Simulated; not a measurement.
# Quasiparticle gap of AgBr (Bromargyrite)

Aim: the quasiparticle gap of AgBr (Bromargyrite), starting from PBE.

Calculated with an electronic-structure code; PBE, then G0W0 on it, plane waves, PAW.

In doubt: one-shot GW on d or f shells is unsure (step 3), so the values of those runs are not to be relied on.

## Step 1: The structure

It takes space group Fm-3m (No. 225, cubic). Conventional cell: a = 5.774 Å, b = 5.774 Å, c = 5.774 Å, α = 90.00°, β = 90.00°, γ = 90.00°. Ag has 6 Br at 2.89 Å nearest. Nearest to Br lie 6 Ag at 2.89 Å. Farther neighbours and most contacts between anions are not listed.

The cell and positions come from the Crystallography Open Database and are kept as given unless a step says otherwise.

## Step 2: Bands along the symmetry lines

Levels along a band path and on the mesh show where this functional puts the band edges.

This step: DFT, PBE, plane waves, PAW; PAW set soft_1.

File input.yaml:

```yaml
crystal:
  lattice:
    - [0.0, 2.88725, 2.88725]
    - [2.88725, 0.0, 2.88725]
    - [2.88725, 2.88725, 0.0]
  atoms:
    - { symbol: Ag, position: [0.0, 0.0, 0.0] }
    - { symbol: Br, position: [0.5, 0.5, 0.5] }
kpoints:
  mp_grid: { grid: [8, 8, 8] }
  band_path:
    path:
      - [[0.0, 0.0, 0.0], [0.5, 0.0, 0.5], [0.625, 0.25, 0.625]]
      - [[0.375, 0.375, 0.75], [0.0, 0.0, 0.0], [0.5, 0.5, 0.5], [0.5, 0.25, 0.75], [0.5, 0.0, 0.5]]
    npoints: 10
hamiltonian:
  xc: pbe
  pseudopotentials: { kind: paw, paw: { folder: soft_1 } }
scf:
  occupations: { method: fermi_dirac, width: 0.02 }
  n_extra_bands: 4
output:
  eigenvalues: true
  write_density: true
  write_potential: true
  elf: true
  volumetric_format: npy
```

On the command line:

```
$ dft run input.yaml --threads 3 --pin off --max-ram 92160MiB --backend cuda --events-out ev --progress --plain --runs-dir out --devices 1 --max-vram 13GiB
```

Numbers of over 12 decimals in the logs are rounded to 6 here.

The program printed:

```text
scf.n_extra_bands = 4 over 13 filled bands (N_el = 26.0): the run solves 17 bands
GPUs: using 1 of 1 available (devices: 1).
Engine: dft, x86_64-unknown-linux-gnu
Pseudopotentials: kind: paw
Pseudopotential: Ag, paw, valence charge 19, recommended cutoff 420 eV (normal), soft_1/Ag.paw
Pseudopotential: Br, paw, valence charge 7, recommended cutoff 420 eV (normal), soft_1/Br.paw
Functional definition: PBE
  parameter kappa = 0.804
  parameter beta = 0.066725
  exchange = pbe_x(kappa = kappa, mu = beta*pi^2/3)
  correlation = pbe_c(beta = beta)
device memory: the entry about to start is reckoned to put 0.8 GiB on a device that reports 39.9 GiB free (of which the cap on the GPU budget leaves the run 13.0 GiB)
GPU FFT provider: cuFFT
GPU libraries: cuBLAS 13.8.2, cuFFT 12.4.0, cuSOLVER 12.3.4
Crystal: 2 atoms, lattice volume = 48.137 Å³
Basis set: ecut = 420 eV, 941 PW (Γ)
Bands: 17, of which v1, the nominal top of the filled ones, is band 13 counted from 1 (12 counted from 0)
Symmetry: 48 space group operations
Space group: Fm-3m (ITA 225), of the structure as read, at distance tolerance 3.6e-5 Å
k-points: 29 of 512
Non-local potential: Ag, projectors of the file, l = 0: 3, l = 1: 2, l = 2: 2, l = 3: 1
Non-local potential: Br, projectors of the file, l = 0: 2, l = 1: 2, l = 2: 2
PAW form: soft (Blöchl's): semilocal exchange-correlation on the pseudo side does not see the compensation charge
PAW one-centre angular grid: Ag, 590 points (default); XC on 64 Gauss nodes
PAW one-centre angular grid: Br, 110 points (default); XC on 64 Gauss nodes
Initial density: superposition of atomic densities (chi_scale 0.1, normalization cell, long waves kept (reshape's long-wave potential 0.00 eV rms))
Initial wavefunctions: pseudopotential atomic-orbital guess
GPU buffer pool allocated for 27000 grid points (all kernels)
GPU transforms: local potential and band sums: pruned to the plane-wave sphere, on 27×27×27
Functional: x = pbe(κ = 0.804, μ = 0.219515), c = pbe(β = 0.066725)
SCF iter   1: F=—  HF=-10374.813028 eV  |F-HF|=—  |Δ(HF+E_count)|=         —  Δρ=4.37e-2  dr2=1.18e0  ethr=3.10e-3  ⟨swp⟩=5.1  Hψ=2301  notcnv=0
preconditioner: auto → none  [insulator: Δε(μ)=0.742 eV  Ē_g=11.027 eV  σ=0.020 eV  W_gap=1.00  n_scr=14 (ndim 8)  ℏωp=22.7 eV  f_vac=0.009  D(μ)=0.00/eV (n_scr^D=0)  ε∞_Penn≈5.2]
SCF iter   2: F=—  HF=-10374.517196 eV  |F-HF|=—  |Δ(HF+E_count)|=   2.96e-1  Δρ=2.67e-2  dr2=3.01e-1  ethr=3.10e-3  ⟨swp⟩=3.2  Hψ=1293  notcnv=0
SCF iter   3: F=—  HF=-10374.430263 eV  |F-HF|=—  |Δ(HF+E_count)|=   8.69e-2  Δρ=5.07e-3  dr2=3.94e-3  ethr=1.16e-3  ⟨swp⟩=2.0  Hψ=992  notcnv=0
SCF iter   4: F=—  HF=-10374.433218 eV  |F-HF|=—  |Δ(HF+E_count)|=   2.95e-3  Δρ=1.72e-3  dr2=9.72e-4  ethr=1.51e-5  ⟨swp⟩=2.0  Hψ=842  notcnv=0
SCF iter   5: F=—  HF=-10374.433163 eV  |F-HF|=—  |Δ(HF+E_count)|=   5.52e-5  Δρ=2.71e-4  dr2=4.59e-5  ethr=3.74e-6  ⟨swp⟩=3.0  Hψ=973  notcnv=0
SCF iter   6: F=—  HF=-10374.433270 eV  |F-HF|=—  |Δ(HF+E_count)|=   1.07e-4  Δρ=1.38e-4  dr2=1.21e-5  ethr=1.77e-7  ⟨swp⟩=2.0  Hψ=734  notcnv=0
SCF iter   7: F=—  HF=-10374.433266 eV  |F-HF|=—  |Δ(HF+E_count)|=   3.54e-6  Δρ=3.52e-5  dr2=8.07e-7  ethr=4.65e-8  ⟨swp⟩=2.2  Hψ=674  notcnv=0
SCF iter   8: F=-10374.433266 eV  HF=-10374.433266 eV  |F-HF|=1.10e-8  |Δ(HF+E_count)|=   2.23e-7  Δρ=4.59e-6  dr2=1.25e-8  ethr=3.85e-10  ⟨swp⟩=4.0  Hψ=1891  notcnv=0
SCF 1 converged in 8 iterations: F = -10374.433266 eV  dr2 = 1.25e-8
  greatest PAW one-centre occupation: 1.001 electrons in one spin orbital (limit 2), on the Ag atom at site 0 (counted from 0), in its partial waves of l = 0
device memory: the entry about to start is reckoned to put 0.9 GiB on a device that reports 36.7 GiB free (of which the cap on the GPU budget leaves the run 13.0 GiB)
NSCF: frozen V_eff on 62 k-points, pencils in batches of 32, up to order 76
SCF converged after 8 iterations
Free energy (F): -10374.433266 eV
Harris-Foulkes:  -10374.433266 eV  (|F-HF|=1.10e-8)
Internal energy: -10374.433266 eV  (E = F + TS)
E sigma→0 (E₀):  -10374.433266 eV
Fermi energy:    8.244920 eV
--- Per-component energies (eV) ---
  E_band       = -368.165990
  E_kinetic    = 600.335230
  E_local      = -3221.360111  (includes V_loc(G=0)·N_el)
  E_nonlocal   = 85.690677
  E_hartree    = 1492.210314
  E_xc         = -354.123763
  E_vxc        = -307.735964  (∫ρ·V_xc dr)
  E_paw        = -6271.984717  (= ΣΔE_a)
  E_vpaw       = -509.508197  (= ΣTr[D̂ρ^β])
  E_aug_tail   = 0.000363  (compensation charges beyond the density's cutoff)
  E_ewald      = -2705.201259
  E_smearing   = -0.000000  (= −TS)
  E_closure    = 0.000000  (closes the sum)
  Σ components = -10374.433266   (vs F -10374.433266, Δ=0.00e0)
--- Band table (eV; the first three rows and the last of 29) ---
  k-point 0: bands = [... 9 lower, 5.1616, 6.0139, 6.0139, 6.0139, 8.5596, 17.8111, 17.8111, 17.8111]
  k-point 1: bands = [... 9 lower, 5.2027, 5.6671, 6.4666, 6.4666, 9.3946, 16.4765, 17.4326, 17.4326]
  k-point 2: bands = [... 9 lower, 5.3045, 5.6317, 7.1408, 7.1408, 10.7420, 15.0425, 16.1251, 16.1251]
  k-point 28: bands = [... 9 lower, 5.5603, 5.6545, 5.6545, 6.4023, 11.6448, 15.0243, 15.5567, 15.5567]
```

Run time: 7.8 s. Hardware: 1 × NVIDIA H100 80GB HBM3 (shared by 6 runs) with 3 threads of AMD EPYC 7R13 (Zen 3), shared host; peak memory 0.9 GiB; 3.8 s of CPU time.

In the SCF lines HF is the Harris–Foulkes energy and dr2 the Hartree energy of the density residual, in eV; the loop may stop once dr2 is under the threshold and the program's other checks hold. Hψ counts applications of the Hamiltonian.

Numbers from this step:

```
filled bands         : 13
gap                  : 0.6758 eV
valence top at       : L
conduction bottom at : Γ
least direct gap     : 2.546 eV
```

Over mesh and path the gap is 0.676 eV, from k = (0.500, 0.500, 0.500) to k = Γ. The least direct gap found is 2.546 eV, at k = Γ.

The electronic bands at the labelled points (eV, zero at the top of the highest nominally filled band):

```tsv
point	band 10	band 11	band 12	band 13	band 14	band 15	band 16	band 17
Γ	-2.72	-1.87	-1.87	-1.87	0.68	9.93	9.93	9.93
halfway	-2.65	-1.81	-1.81	-1.61	3.25	6.69	7.85	9.47
X	-2.57	-2.33	-2.33	-2.24	1.64	7.09	8.99	10.96
halfway	-2.34	-2.29	-2.09	-1.93	2.05	7.09	8.75	10.33
U	-2.38	-2.16	-1.97	-1.17	2.98	6.84	8.20	9.14
jump to K	-2.38	-2.16	-1.97	-1.17	2.98	6.84	8.20	9.14
halfway	-2.50	-2.00	-1.74	-0.20	3.75	6.49	7.50	7.82
Γ	-2.72	-1.87	-1.87	-1.87	0.68	9.93	9.93	9.93
halfway	-2.58	-2.25	-0.74	-0.74	2.86	7.16	8.24	8.24
L	-2.43	-2.10	0.00	0.00	3.79	6.49	6.80	6.80
halfway	-2.42	-2.14	-1.17	-0.59	4.47	5.27	7.83	7.90
W	-2.32	-2.23	-2.23	-1.48	3.76	7.14	7.67	7.67
halfway	-2.33	-2.33	-2.28	-1.72	2.47	7.18	8.53	9.06
X	-2.57	-2.33	-2.33	-2.24	1.64	7.09	8.99	10.96
```

ELF in the ac plane of the conventional cell at fractional y = 0.000, with atoms of Ag and Br within 0.2 Å of it. It is the smooth field of the valence electrons, not physical close to the nuclei.

Values, 16 rows by 16 columns, each cell a mean:
```
0.66 0.52 0.35 0.16 0.35 0.78 0.79 0.33 0.18 0.62 0.85 0.58 0.18 0.24 0.45 0.61
0.47 0.40 0.25 0.12 0.28 0.69 0.84 0.79 0.76 0.85 0.80 0.48 0.14 0.18 0.34 0.45
0.26 0.21 0.13 0.08 0.17 0.47 0.69 0.78 0.79 0.75 0.59 0.29 0.09 0.11 0.18 0.24
0.18 0.16 0.12 0.07 0.07 0.17 0.28 0.35 0.36 0.32 0.22 0.10 0.05 0.09 0.14 0.18
0.60 0.54 0.40 0.18 0.07 0.08 0.12 0.16 0.17 0.14 0.10 0.07 0.10 0.29 0.48 0.58
0.85 0.83 0.72 0.40 0.12 0.13 0.25 0.35 0.37 0.30 0.19 0.10 0.22 0.59 0.80 0.85
0.50 0.75 0.83 0.54 0.16 0.21 0.40 0.52 0.55 0.47 0.30 0.14 0.32 0.75 0.85 0.62
0.06 0.50 0.85 0.60 0.18 0.26 0.47 0.66 0.76 0.55 0.37 0.17 0.36 0.79 0.76 0.18
0.18 0.62 0.85 0.58 0.18 0.24 0.45 0.61 0.66 0.52 0.35 0.16 0.35 0.78 0.79 0.33
0.76 0.85 0.80 0.48 0.14 0.18 0.34 0.45 0.47 0.40 0.25 0.12 0.28 0.69 0.84 0.79
0.79 0.75 0.59 0.29 0.09 0.11 0.18 0.24 0.26 0.21 0.13 0.08 0.17 0.47 0.69 0.78
0.36 0.32 0.22 0.10 0.05 0.09 0.14 0.18 0.18 0.16 0.12 0.07 0.07 0.17 0.28 0.35
0.17 0.14 0.10 0.07 0.10 0.29 0.48 0.58 0.60 0.54 0.40 0.18 0.07 0.08 0.12 0.16
0.37 0.30 0.19 0.10 0.22 0.59 0.80 0.85 0.85 0.83 0.72 0.40 0.12 0.13 0.25 0.35
0.55 0.47 0.30 0.14 0.32 0.75 0.85 0.62 0.50 0.75 0.83 0.54 0.16 0.21 0.40 0.52
0.76 0.55 0.37 0.17 0.36 0.79 0.76 0.18 0.06 0.50 0.85 0.60 0.18 0.26 0.47 0.66
```
Columns run along a (5.8 Å), rows up along c (5.8 Å), edges of the conventional cell, whose origin can differ from the input's. Atoms in or near the plane, at fractional coordinates: Ag at (0.00, 0.00), Ag at (0.50, 0.50), Br at (0.50, 0.00), Br at (0.00, 0.50).

Electrostatic potential energy in the ac plane of the conventional cell at fractional y = 0.000, with atoms of Ag and Br within 0.2 Å of it. With pseudopotentials it is smooth inside the atoms' cores, unlike the true potential.

Ten even steps from '_' (-56 eV) to '@' (12 eV), each cell a mean:
```
##++**@@@@%%==____..**@@@@%%++**
++**%%@@@@@@##==--++%%@@@@@@**++
##%%@@@@@@@@@@%%%%%%@@@@@@@@@@%%
@@@@@@@@@@@@@@@@@@@@@@@@@@@@@@@@
@@@@@@@@@@@@@@@@@@@@@@@@@@@@@@@@
**##@@@@@@@@%%****##@@@@@@@@%%**
..--##@@@@%%**++**++##@@@@%%++..
__..**@@@@##++##%%****@@@@%%--__
__..**@@@@%%++**##++**@@@@%%==__
--++%%@@@@@@**++++**%%@@@@@@##==
%%%%@@@@@@@@@@%%##%%@@@@@@@@@@%%
@@@@@@@@@@@@@@@@@@@@@@@@@@@@@@@@
@@@@@@@@@@@@@@@@@@@@@@@@@@@@@@@@
**##@@@@@@@@%%****##@@@@@@@@%%**
**++##@@@@%%++....--##@@@@%%**++
%%****@@@@%%--____..**@@@@##++##
```
Columns run along a (5.8 Å; values clipped at the 3rd and 97th percentile), rows up along c (5.8 Å), edges of the conventional cell, whose origin can differ from the input's. Atoms in or near the plane, at fractional coordinates: Ag at (0.00, 0.00), Ag at (0.50, 0.50), Br at (0.50, 0.00), Br at (0.00, 0.50).

## Step 3: The quasiparticle correction

G0W0 replaces the xc potential by a self-energy built once from the orbitals of the start. Levels are corrected in the window of bands that the input names, at points of the mesh.

This step: G0W0 on PBE, plane waves, PAW; PAW set soft_1.

input.yaml, the sections that differ from step 2:

```yaml
kpoints:
  mp_grid: { grid: [4, 4, 4] }
scf:
  occupations: { method: fixed }
gw:
  n_empty_bands: 309
  ecut_chi: 200.0
  qp_bands: [v2, c2]
  qp_kpoints: band_edges
  screening: { model: contour_deformation }
# crystal, hamiltonian: as in step 2
# output: removed
```

The program printed:

```text
GPUs: using 1 of 1 available (devices: 1).
[...]
GPU FFT provider: cuFFT
GPU libraries: cuBLAS 13.8.2, cuFFT 12.4.0, cuSOLVER 12.3.4
Crystal: 2 atoms, lattice volume = 48.137 Å³
Basis set: ecut = 420 eV, 941 PW (Γ)
Bands: 17, of which v1, the nominal top of the filled ones, is band 13 counted from 1 (12 counted from 0)
Symmetry: 48 space group operations
[...]
k-points: 8 of 64
[...]
GPU buffer pool allocated for 27000 grid points (all kernels)
[...]
SCF iter   1: F=—  HF=-10374.782537 eV  |F-HF|=—  |Δ(HF+E_count)|=         —  Δρ=4.36e-2  dr2=1.15e0  ethr=3.10e-3  ⟨swp⟩=4.1  Hψ=524  notcnv=0  defer=3
[...]
SCF iter   8: F=-10374.410102 eV  HF=-10374.410102 eV  |F-HF|=1.83e-8  |Δ(HF+E_count)|=   2.72e-7  Δρ=6.06e-6  dr2=1.96e-8  ethr=3.85e-10  ⟨swp⟩=5.1  Hψ=523  notcnv=0
SCF 1 converged in 8 iterations: F = -10374.410102 eV  dr2 = 1.96e-8
[...]
NSCF: frozen V_eff on 8 k-points
the band table was solved once the SCF had ended and its energy, with any forces and stress, was formed, with the checks that follow a solve (722 applications of the Hamiltonian). They found nothing against the state; the energy, forces and stress were not computed again (output.eigenvalues in the input reference)
[...]
G₀W₀ screening: q 1/8
[... further progress lines ...]
[...]
SCF converged after 8 iterations
Free energy (F): -10374.410102 eV
[...]
Internal energy: -10374.410102 eV  (E = F + TS)
E sigma→0 (E₀):  -10374.410102 eV
Fermi energy:    7.895365 eV
[...]
--- Band table (eV; the first three rows and the last of 8) ---
  k-point 0: bands = [... 9 lower, 5.1626, 6.0310, 6.0310, 6.0310, 8.5655, 17.8173, 17.8173, 17.8173]
  k-point 1: bands = [... 9 lower, 5.3050, 5.6349, 7.1528, 7.1528, 10.7507, 15.0484, 16.1293, 16.1293]
  k-point 2: bands = [... 9 lower, 5.4551, 5.7901, 7.8954, 7.8954, 11.6754, 14.3813, 14.6883, 14.6883]
  k-point 7: bands = [... 9 lower, 5.5624, 5.6582, 5.6582, 6.4076, 11.6511, 15.0285, 15.5660, 15.5660]
--- G₀W₀: contour deformation, 8 samples at zero and on the imaginary axis and 3 off it, 64 q-points, 309 empty bands' worth ---
  eigenvalues of the whole cell's RPA ε∞ on this k-mesh (on a slab, of 1 + 4πα/V) = 6.6587, 6.6587, 6.6587; static W/v taken at q = 0 is 0.150179
  bands read: the sum over 322 bands ends inside a degenerate multiplet in 1 slot, whose members it reads at an even weight; the widest, k=1: bands 322 to 323 (counted from 1) at 1/2 each
  gw.qp_kpoints: band_edges: 6 of 8 stored k-points solved, in 1 pass; an edge of the gap read off the rows below is read off those points alone
    valence top: of the k-points left out ik 7 came nearest to being solved in a further pass, in band 13 (counted from 1, as in the quasiparticle table): it holds the edge there only if its correction is more favourable than any solved in that band by at least 1.488 eV; those differ by 0.111 eV
    conduction bottom: of the k-points left out ik 3 came nearest to being solved in a further pass, in band 14 (counted from 1, as in the quasiparticle table): it holds the edge there only if its correction is more favourable than any solved in that band by at least 2.484 eV; those differ by 0.223 eV
    ik  band        ε_KS         Σx   Σc(E_QP)       V_xc       Z   E_QP_lin       E_QP  E_QP is
     0    12      6.0310   -19.7639     2.5660   -16.1937  0.7465     5.0007     5.0268  root
     0    13      6.0310   -19.7639     2.5660   -16.1937  0.7465     5.0007     5.0268  root
     0    14      8.5655    -8.4430    -4.0068   -12.5826  0.8021     8.6984     8.6982  root
     0    15     17.8173    -7.9087    -4.6447   -12.8013  0.7714    18.0668    18.0652  root
     1    12      7.1528   -26.3731     3.3260   -22.0823  0.7527     6.1681     6.1880  root
     1    13      7.1528   -26.3731     3.3260   -22.0823  0.7527     6.1681     6.1880  root
     1    14     10.7507    -9.4356    -4.1032   -13.6949  0.7910    10.9071    10.9068  root
     1    15     15.0484    -6.9107    -4.8249   -11.9056  0.7745    15.2191    15.2185  root
     2    12      7.8954   -28.2990     3.3623   -24.0137  0.7593     6.9564     6.9725  root
     2    13      7.8954   -28.2990     3.3623   -24.0137  0.7593     6.9564     6.9725  root
     2    14     11.6754    -5.8272    -4.0271    -9.8948  0.8062    11.7159    11.7159  root
     2    15     14.3813   -10.1348    -5.7635   -16.2318  0.7129    14.7164    14.7147  root
     4    12      6.6473   -29.2354     4.0771   -24.1738  0.7424     5.6385     5.6627  root
     4    13      6.8385   -27.4989     3.6964   -22.8194  0.7471     5.8326     5.8554  root
     4    14     11.2995    -8.4934    -4.4861   -13.2238  0.7867    11.5447    11.5438  root
     4    15     14.1377    -7.5188    -4.4129   -12.0646  0.7830    14.2708    14.2705  root
     5    12      6.0570   -29.4780     4.3333   -24.1091  0.7353     4.9925     5.0214  root
     5    13      7.7997   -28.2157     3.3907   -23.8964  0.7585     6.8546     6.8712  root
     5    14     12.8212   -10.2543    -4.6854   -15.2035  0.7660    13.0863    13.0850  root
     5    15     13.0997    -6.5200    -4.5347   -11.2208  0.7840    13.2663    13.2658  root
     6    12      5.5549   -35.3165     5.6838   -28.5441  0.7196     4.4307     4.4664  root
     6    13      5.6457   -35.4782     5.7399   -28.7043  0.7116     4.5765     4.6117  root
     6    14      9.5228    -7.7801    -4.2904   -12.2809  0.7984     9.7337     9.7332  root
     6    15     14.9788    -8.6624    -3.9433   -12.7398  0.7936    15.1132    15.1129  root
```

Elapsed: 9.2 s, on 1 × NVIDIA H100 80GB HBM3 (shared by 6 runs) with 3 threads; peak memory 1.2 GiB.

Numbers from this step:

```yaml
bands_summed: 322
rpa_eps_infinity_on_this_mesh_eigenvalues: 6.659, 6.659, 6.659
plane_waves_in_the_screening_matrix: 331
q_points_in_the_mesh: 64
g0w0_gap_over_the_corrected_points: 1.726 eV
k_of_the_valence_top: 0, 0, -0.5
k_of_the_conduction_bottom: 0, 0, 0
starting_gap_on_the_mesh: 0.6701 eV
z_at_the_valence_top: 0.7593
z_at_the_conduction_bottom: 0.8021
least_direct_g0w0_gap_over_the_corrected_points: 3.671 eV
```

Over 6 of 8 irreducible mesh points the G0W0 gap is 1.726 eV, from k = (0.000, 0.000, -0.500) to k = Γ. The PBE gap of this run on the mesh is 0.670 eV. The two states that bound the G0W0 gap lie that far apart at the start, so the correction of the gap is 1.726 − 0.670 = +1.056 eV. The start of this run differs from the step before in mesh (8×8×8 and 4×4×4).

Labels follow the order of the start: v1 is the top filled band, c1 the lowest empty one; levels that stay degenerate share a row, the window can cut a multiplet, doubted levels are not marked in this list, bands outside the window were not corrected, and the list may be a part of the corrected levels. The levels before and after the correction (eV, zero at the valence-band top of each column):

```tsv
	conduction bottom	valence top
Kohn-Sham	0.67	0.00
G0W0	1.73	0.00
```

```tsv
	level	occupation	energy (eV)
Kohn-Sham	Γ v2-v1	2	-1.864
Kohn-Sham	Γ c1	0	0.670
Kohn-Sham	Γ c2	0	9.922
Kohn-Sham	(0 0 -0.5) v2-v1	2	0.000
Kohn-Sham	(0 0 -0.5) c1	0	3.780
Kohn-Sham	(0 0 -0.5) c2	0	6.486
G0W0	Γ v2-v1	2	-1.946
G0W0	Γ c1	0	1.726
G0W0	Γ c2	0	11.093
G0W0	(0 0 -0.5) v2-v1	2	0.000
G0W0	(0 0 -0.5) c1	0	4.743
G0W0	(0 0 -0.5) c2	0	7.742
```

The parts of the quasiparticle energy for the two states that bound the G0W0 gap, in eV on the run's own scale (QP = start + Σx + Σc − Vxc, with Σc at the quasiparticle energy):

```tsv
edge	k	band	start	Σx	Σc	Vxc	Z	QP
valence top	(0.000, 0.000, -0.500)	12	7.895	−28.299	3.362	−24.014	0.759	6.973
conduction bottom	Γ	14	8.566	−8.443	−4.007	−12.583	0.802	8.698
```

(Continued in part 2 of 2.)

[Paths, hosts, dates, memory and timing lines, banners, echoed tables and standing remarks are left out of the program output.]

[Logs are printed without paths, hosts, clocks, repeated set-up lines and the standing remarks that a program may print on its own settings, such as how far it seeks lower states.]

[Runs of the session that timed out or met a known fault of the program may be left out.]

[Cells called generated may have been cut or substituted from an entry of the Crystallography Open Database or the Materials Project.]

[Hosts, paths, dates, database ids (printed as entryN), source tags and the programs' standing remarks are cut or masked in the printed files.]

[Where an RPA ε∞ is given, it is that of the G0W0 mesh and is not shown converged in it. Names of k-points follow the symmetry that the program found, which can be lower than the space group named. Band edges on a path are those of the sampled points; other points can move an edge, and change direct to indirect where valleys lie close.]

[Hybrid gaps are those of their k-mesh and are not shown converged in it.]
